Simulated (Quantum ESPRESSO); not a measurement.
**The (001) face of hcp Ru (6-atom slab): surface electronic structure**

How far below the vacuum do the levels of the (001) face of hcp Ru (6-atom slab) lie, and where along the normal do they sit?

What experiments report for this system:
- Relaxation, contraction of outermost layer spacing, clean surface (positive means contraction): 2 % (LEED; clean surface, earlier work; literature value quoted for comparison; positive number means contraction). Quoted in “The Adsorption of Atomic Nitrogen on Ru(0001): Geometry and Energetics”, 1996, arxiv:cond-mat/9612024.
- Core-level shift, Ru 3d5/2 second-layer atom S2 relative to bulk, clean surface: 133 meV (high-resolution XPS; clean single-crystal surface). “O- and H- induced surface core level shifts on Ru(0001): Prevalence of the additivity rule”, 2008, arxiv:0810.2977.
- Band energy, upward dispersing band B around Gamma relative to Fermi level: -6 eV (ARPES, 40 eV photons; clean single-crystal surface; 300 K; Rounded band position; surface has residual carbon contamination). “Electronic band structure of ultimately thin silicon oxide on Ru(0001)”, 2019, arxiv:1902.04514.

Main program and level: Quantum ESPRESSO 7.5; DFT, PBEsol, plane waves, ultrasoft GBRV pseudopotentials, scalar-relativistic.

## 1. The structure

The cell holds 6 atoms: 6 Ru. Its edges and angles: a = 2.706 Å, b = 2.706 Å, c = 24.702 Å, α = 90.0°, β = 90.0°, γ = 60.0°. It derives from Ru. How the cell was made: stoichiometric; both faces alike; layers: 6. Regions: L1, 1 atom (1 Ru); L2, 1 atom (1 Ru); L3, 1 atom (1 Ru); mid, 1 atom (1 Ru); rest, 2 atoms (2 Ru). Vacuum lies along c.

## 2. Relaxation

Levels and vacuum steps follow bond lengths, so the atoms are relaxed first. 2 atoms are held to stand for the bulk.

The input, relax.in:

```
&control
  calculation = 'relax'
  prefix = 'pes'
  outdir = './tmp'
  pseudo_dir = './pp'
  tprnfor = .true.
  nstep = 45
  forc_conv_thr = 0.00117
/
&system
  ibrav = 0
  nat = 6
  ntyp = 1
  ecutwfc = 40.0
  ecutrho = 200.0
  occupations = 'smearing'
  nbnd = 56
  smearing = 'fd'
  degauss = 0.00367
/
&electrons
  conv_thr = 3.6e-08
  mixing_beta = 0.3
  electron_maxstep = 120
  mixing_mode = 'local-TF'
/
&ions
/
ATOMIC_SPECIES
Ru 101.0700 ru_pbesol_v1.2.uspp.F.UPF
CELL_PARAMETERS angstrom
 2.706000000 0.000000000 0.000000000
 1.353000000 2.343464743 0.000000000
 0.000000000 0.000000000 24.702230000
ATOMIC_POSITIONS crystal
Ru 0.000000000 0.000000000 0.716624774
Ru 0.666666667 0.666666667 0.629974865
Ru 0.000000000 0.000000000 0.543324955 0 0 0
Ru 0.666666667 0.666666667 0.456675045 0 0 0
Ru 0.000000000 0.000000000 0.370025135
Ru 0.666666667 0.666666667 0.283375226
K_POINTS automatic
12 12 1 0 0 0
```

Started as:

```console
$ OMP_NUM_THREADS=1 mpirun -n 4 pw.x -nk 4 -in relax.in > relax.out
```

The program printed:

```text
Program PWSCF v.7.5 starts

     This program is part of the open-source Quantum ESPRESSO suite
     for quantum simulation of materials; please cite
         "P. Giannozzi et al., J. Phys.:Condens. Matter 21 395502 (2009);
         "P. Giannozzi et al., J. Phys.:Condens. Matter 29 465901 (2017);
         "P. Giannozzi et al., J. Chem. Phys. 152 154105 (2020);
          URL
     in publications or presentations arising from this work. More details at

     Parallel version (MPI & OpenMP), running on       4 processor cores
     Number of MPI processes:                 4
     Threads/MPI process:                     1

     MPI processes distributed on     1 nodes
     569191 MiB available memory on the printing compute node when the environment starts

     Current dimensions of program PWSCF are:
     Max number of different atomic species (ntypx) = 10
     Max number of k-points (npk) =  40000
     Max angular momentum in pseudopotentials (lmaxx) =  4
     Message from routine setup:
     using ibrav=0 with symmetry is DISCOURAGED, use correct ibrav instead

     K-points division:     npool     =       4
     Subspace diagonalization in iterative solution of the eigenvalue problem:
     a serial algorithm will be used

     G-vector sticks info
     --------------------
     sticks:   dense  smooth     PW     G-vecs:    dense   smooth      PW
     Sum         361     295     91                50623    36157    6785

     Using Slab Decomposition

     bravais-lattice index     =            0
     lattice parameter (alat)  =       5.1136  a.u.
     unit-cell volume          =    1057.1071 (a.u.)^3
     number of atoms/cell      =            6
     number of atomic types    =            1
     number of electrons       =        96.00
     number of Kohn-Sham states=           56
     kinetic-energy cutoff     =      40.0000  Ry
     charge density cutoff     =     200.0000  Ry
     scf convergence threshold =      3.6E-08
     mixing beta               =       0.3000
     number of iterations used =            8  local-TF  mixing
     energy convergence thresh.=      1.0E-04
     force convergence thresh. =      1.2E-03
     Exchange-correlation= SLA  PW   PSX  PSC
                           (   1   4  10   8   0   0   0)
     nstep                     =           45

     celldm(1)=   5.113599  celldm(2)=   0.000000  celldm(3)=   0.000000
     celldm(4)=   0.000000  celldm(5)=   0.000000  celldm(6)=   0.000000

     crystal axes: (cart. coord. in units of alat)
               a(1) = (   1.000000   0.000000   0.000000 )
               a(2) = (   0.500000   0.866025   0.000000 )
               a(3) = (   0.000000   0.000000   9.128688 )

     reciprocal axes: (cart. coord. in units 2 pi/alat)
               b(1) = (  1.000000 -0.577350  0.000000 )
               b(2) = (  0.000000  1.154701  0.000000 )
               b(3) = (  0.000000  0.000000  0.109545 )

     PseudoPot. # 1 for Ru read from file:
     ./pp/ru_pbesol_v1.2.uspp.F.UPF
     Pseudo is Ultrasoft + core correction, Zval = 16.0
     Generated by new atomic code, or converted to UPF format
     Using radial grid of  967 points,  6 beta functions with:
                l(1) =   0
                l(2) =   0
                l(3) =   1
                l(4) =   1
                l(5) =   2
                l(6) =   2
     Q(r) pseudized with  8 coefficients,  rinner =    1.300   1.300   1.300
                                                       1.300   1.300

     atomic species   valence    mass     pseudopotential
     Ru               16.00   101.07000     Ru( 1.00)

     12 Sym. Ops., with inversion, found ( 6 have fractional translation)

   Cartesian axes

     site n.     atom                  positions (alat units)
         1        Ru     tau(   1) = (   0.0000000   0.0000000   6.5418440  )
         2        Ru     tau(   2) = (   1.0000000   0.5773503   5.7508441  )
         3        Ru     tau(   3) = (   0.0000000   0.0000000   4.9598441  )
         4        Ru     tau(   4) = (   1.0000000   0.5773503   4.1688440  )
         5        Ru     tau(   5) = (   0.0000000   0.0000000   3.3778440  )
         6        Ru     tau(   6) = (   1.0000000   0.5773503   2.5868441  )

     number of k points=    19  Fermi-Dirac smearing, width (Ry)=  0.0037
                       cart. coord. in units 2pi/alat
        k(    1) = (   0.0000000   0.0000000   0.0000000), wk =   0.0138889
        k(    2) = (   0.0000000   0.0962250   0.0000000), wk =   0.0833333
        k(    3) = (   0.0000000   0.1924501   0.0000000), wk =   0.0833333
        k(    4) = (   0.0000000   0.2886751   0.0000000), wk =   0.0833333
        k(    5) = (   0.0000000   0.3849002   0.0000000), wk =   0.0833333
        k(    6) = (   0.0000000   0.4811252   0.0000000), wk =   0.0833333
        k(    7) = (   0.0000000  -0.5773503   0.0000000), wk =   0.0416667
        k(    8) = (   0.0833333   0.1443376   0.0000000), wk =   0.0833333
        k(    9) = (   0.0833333   0.2405626   0.0000000), wk =   0.1666667
        k(   10) = (   0.0833333   0.3367877   0.0000000), wk =   0.1666667
        k(   11) = (   0.0833333   0.4330127   0.0000000), wk =   0.1666667
        k(   12) = (   0.0833333  -0.6254628   0.0000000), wk =   0.1666667
        k(   13) = (   0.1666667   0.2886751   0.0000000), wk =   0.0833333
        k(   14) = (   0.1666667   0.3849002   0.0000000), wk =   0.1666667
        k(   15) = (   0.1666667  -0.6735753   0.0000000), wk =   0.1666667
        k(   16) = (   0.1666667  -0.5773503   0.0000000), wk =   0.0833333
        k(   17) = (   0.2500000  -0.7216878   0.0000000), wk =   0.0833333
        k(   18) = (   0.2500000  -0.6254628   0.0000000), wk =   0.1666667
        k(   19) = (   0.3333333  -0.5773503   0.0000000), wk =   0.0277778

     Dense  grid:    50623 G-vectors     FFT dimensions: (  24,  24, 216)

     Smooth grid:    36157 G-vectors     FFT dimensions: (  24,  24, 192)

     Estimated max dynamical RAM per process >     100.63 MB

     Estimated total dynamical RAM >     365.44 MB

     Initial potential from superposition of free atoms

     starting charge      89.9999, renormalised to      96.0000

     negative rho (up, down):  4.681E-01 0.000E+00
     Starting wfcs are   78 randomized atomic wfcs

     total cpu time spent up to now is        1.3 secs

     per-process dynamical memory:    56.6 Mb

     Self-consistent Calculation

     iteration #  1     ecut=    40.00 Ry     beta= 0.30
     Davidson diagonalization with overlap
     ethr =  1.00E-02,  avg # of iterations =  2.1

     negative rho (up, down):  4.637E-01 0.000E+00

[...]
!    total energy              =   -1165.30613956 Ry
[...]
smearing contrib. (-TS)   =      -0.00364639 Ry
     internal energy E=F+TS    =   -1165.30249317 Ry

     The total energy is F=E-TS. E is the sum of the following terms:
     one-electron contribution =   -9744.21492345 Ry
     hartree contribution      =    4894.43783829 Ry
     xc contribution           =    -154.41045814 Ry
     ewald contribution        =    3838.88505014 Ry

     convergence has been achieved in  14 iterations

[...]
Forces acting on atoms (cartesian axes, Ry/au):

[...]
atom    3 type  1   force =     0.00000000    0.00000000    0.01302367
     atom    4 type  1   force =     0.00000000    0.00000000   -0.01302367
     atom    5 type  1   force =     0.00000000    0.00000000    0.01512384
     atom    6 type  1   force =     0.00000000    0.00000000    0.00183411

     Total force =     0.021545     Total SCF correction =     0.000336
     Energy error            =      4.9E-04 Ry
     Gradient error          =      1.5E-02 Ry/Bohr

     number of scf cycles    =   5
     number of bfgs steps    =   4

     energy             old  =   -1165.3056493606 Ry
     energy             new  =   -1165.3061395559 Ry

     CASE: energy            _new < energy            _old

     WARNING: bfgs curvature condition failed, Theta= 0.950
     new trust radius        =       0.0206264877 bohr
     new conv_thr            =       0.0000000018 Ry

ATOMIC_POSITIONS (crystal)
Ru               0.0000000000        0.0000000000        0.7125899290
Ru               0.6666666670        0.6666666670        0.6304048720
Ru               0.0000000000        0.0000000000        0.5433249550    0   0   0
Ru               0.6666666670        0.6666666670        0.4566750450    0   0   0
Ru               0.0000000000        0.0000000000        0.3695951280
Ru               0.6666666670        0.6666666670        0.2874100710

     XML data file
     NEW-OLD atomic charge density approx. for the potential

[...]
per-process dynamical memory:    62.8 Mb

     Self-consistent Calculation

[...]
total energy              =   -1165.30673010 Ry
[...]
iteration #  8     ecut=    40.00 Ry     beta= 0.30
     Davidson diagonalization with overlap
     ethr =  4.40E-08,  avg # of iterations =  3.2

[...]
total cpu time spent up to now is      207.9 secs

     total energy              =   -1165.30674423 Ry
     estimated scf accuracy    <       0.00000712 Ry

     iteration #  9     ecut=    40.00 Ry     beta= 0.30
     Davidson diagonalization with overlap
     ethr =  7.41E-09,  avg # of iterations =  3.3

     negative rho (up, down):  4.589E-01 0.000E+00

     total cpu time spent up to now is      210.4 secs

     total energy              =   -1165.30674960 Ry
     estimated scf accuracy    <       0.00000377 Ry

     iteration # 10     ecut=    40.00 Ry     beta= 0.30
     Davidson diagonalization with overlap
     ethr =  3.93E-09,  avg # of iterations =  2.5

     negative rho (up, down):  4.589E-01 0.000E+00

     total cpu time spent up to now is      212.7 secs

     total energy              =   -1165.30675176 Ry
     estimated scf accuracy    <       0.00000473 Ry

     iteration # 11     ecut=    40.00 Ry     beta= 0.30
     Davidson diagonalization with overlap
     ethr =  3.93E-09,  avg # of iterations =  1.7

     negative rho (up, down):  4.590E-01 0.000E+00

     total cpu time spent up to now is      214.8 secs

     total energy              =   -1165.30675263 Ry
     estimated scf accuracy    <       0.00000030 Ry

     iteration # 12     ecut=    40.00 Ry     beta= 0.30
     Davidson diagonalization with overlap
     ethr =  3.12E-10,  avg # of iterations =  3.5

     negative rho (up, down):  4.590E-01 0.000E+00

     total cpu time spent up to now is      217.3 secs

     total energy              =   -1165.30675266 Ry
     estimated scf accuracy    <       0.00000119 Ry

     iteration # 13     ecut=    40.00 Ry     beta= 0.30
     Davidson diagonalization with overlap
     ethr =  3.12E-10,  avg # of iterations =  2.9

     negative rho (up, down):  4.590E-01 0.000E+00

     total cpu time spent up to now is      219.5 secs

     total energy              =   -1165.30675270 Ry
     estimated scf accuracy    <       0.00000001 Ry

     iteration # 14     ecut=    40.00 Ry     beta= 0.30
     Davidson diagonalization with overlap
     ethr =  1.12E-11,  avg # of iterations =  4.0

     negative rho (up, down):  4.590E-01 0.000E+00

     total cpu time spent up to now is      222.0 secs

     total energy              =   -1165.30675269 Ry
     estimated scf accuracy    <          2.1E-09 Ry

     iteration # 15     ecut=    40.00 Ry     beta= 0.30
     Davidson diagonalization with overlap
     ethr =  2.17E-12,  avg # of iterations =  2.1

     negative rho (up, down):  4.590E-01 0.000E+00

     total cpu time spent up to now is      223.9 secs

     End of self-consistent calculation

[...]
k = 0.0000 0.3849 0.0000 (  4537 PWs)   bands (ev):

[...]
k = 0.0000 0.4811 0.0000 (  4543 PWs)   bands (ev):

[...]
k = 0.0000-0.5774 0.0000 (  4522 PWs)   bands (ev):

[...]
k = 0.0833 0.1443 0.0000 (  4471 PWs)   bands (ev):

[...]
k = 0.0833 0.2406 0.0000 (  4490 PWs)   bands (ev):

[...]
k = 0.0833 0.3368 0.0000 (  4519 PWs)   bands (ev):

[...]
k = 0.0833 0.4330 0.0000 (  4537 PWs)   bands (ev):

[...]
k = 0.0833-0.6255 0.0000 (  4534 PWs)   bands (ev):

[...]
k = 0.1667 0.2887 0.0000 (  4515 PWs)   bands (ev):

[...]
k = 0.1667 0.3849 0.0000 (  4523 PWs)   bands (ev):

[...]
k = 0.1667-0.6736 0.0000 (  4532 PWs)   bands (ev):

[...]
k = 0.1667-0.5774 0.0000 (  4533 PWs)   bands (ev):

[...]
k = 0.2500-0.7217 0.0000 (  4529 PWs)   bands (ev):

[...]
k = 0.2500-0.6255 0.0000 (  4516 PWs)   bands (ev):

[...]
10.4814  10.7780  11.0295  11.1751  11.3928  11.4348  15.3828  15.8096

          k = 0.3333-0.5774 0.0000 (  4491 PWs)   bands (ev):

   -63.2171 -63.2171 -62.9847 -62.9847 -62.7566 -62.7566 -33.5795 -33.5795
   -33.5079 -33.4927 -33.4921 -33.4921 -33.2685 -33.2248 -33.2248 -33.1016
   -32.9335 -32.9317 -32.9133 -32.9133 -32.8094 -32.8094 -32.7162 -32.7162
     4.3073   4.6867   5.1488   5.1488   5.3318   5.3318   5.4119   5.7792
     5.7792   5.8640   6.0151   6.9645   6.9645   7.1753   7.1753   7.6080
     7.6505   7.6690   7.6690   8.6206   8.6815   9.1013  10.0818  10.5679
    10.5679  10.9419  10.9419  10.9515  11.0832  11.0832  17.1663  17.1663

     the Fermi energy is     9.8986 ev

!    total energy              =   -1165.30675269 Ry
     estimated scf accuracy    <          7.7E-10 Ry
     smearing contrib. (-TS)   =      -0.00361300 Ry
     internal energy E=F+TS    =   -1165.30313969 Ry

     The total energy is F=E-TS. E is the sum of the following terms:
     one-electron contribution =   -9789.09875349 Ry
     hartree contribution      =    4916.86262386 Ry
     xc contribution           =    -154.42392147 Ry
     ewald contribution        =    3861.35691141 Ry

     convergence has been achieved in  15 iterations

     negative rho (up, down):  4.590E-01 0.000E+00

     Forces acting on atoms (cartesian axes, Ry/au):

     atom    1 type  1   force =     0.00000000    0.00000000   -0.00104233
     atom    2 type  1   force =     0.00000000    0.00000000   -0.01231308
     atom    3 type  1   force =     0.00000000    0.00000000    0.01076609
     atom    4 type  1   force =     0.00000000    0.00000000   -0.01076609
     atom
```

Run time: 5.8 min. Hardware: 4 MPI ranks of Arm Neoverse V2, shared host; 23 min of CPU time.

The steps of the relaxation:

```tsv
step	energy less that of the first step (eV)	largest force (eV/Å)
1	0.0000	1.0749
2	-0.0552	0.7956
3	-0.0894	0.4857
4	-0.1067	0.4014
5	-0.1133	0.3888
6	-0.1217	0.3166
7	-0.1305	0.1836
8	-0.1345	0.0397
9	-0.1346	0.0536
```

The atoms that moved most (Å):

```tsv
atom	dx	dy	dz	length
Ru6	0.000	0.000	0.133	0.133
Ru1	0.000	0.000	-0.133	0.133
Ru2	0.000	0.000	-0.026	0.026
Ru5	0.000	0.000	0.026	0.026
```

This step gave:

```yaml
free_energy: -15854.8190 eV
fermi_energy: 9.895 eV
```

The relaxation ends 22 meV an atom lower, with a reported largest force of 0.054 eV/Å.

[end of part 1 of 4]

[Logs are printed without paths, hosts, clocks, repeated set-up lines and the standing remarks that a program may print on its own settings, such as how far it seeks lower states.]

[Hosts, paths, dates, database ids (printed as entryN), source tags and the programs' standing remarks are cut or masked in the printed files.]

[Maps of the electrostatic potential energy from the unnamed code leave out the sawtooth potential of an applied field or a dipole correction, so their vacuum need not be flat; work functions include it.]
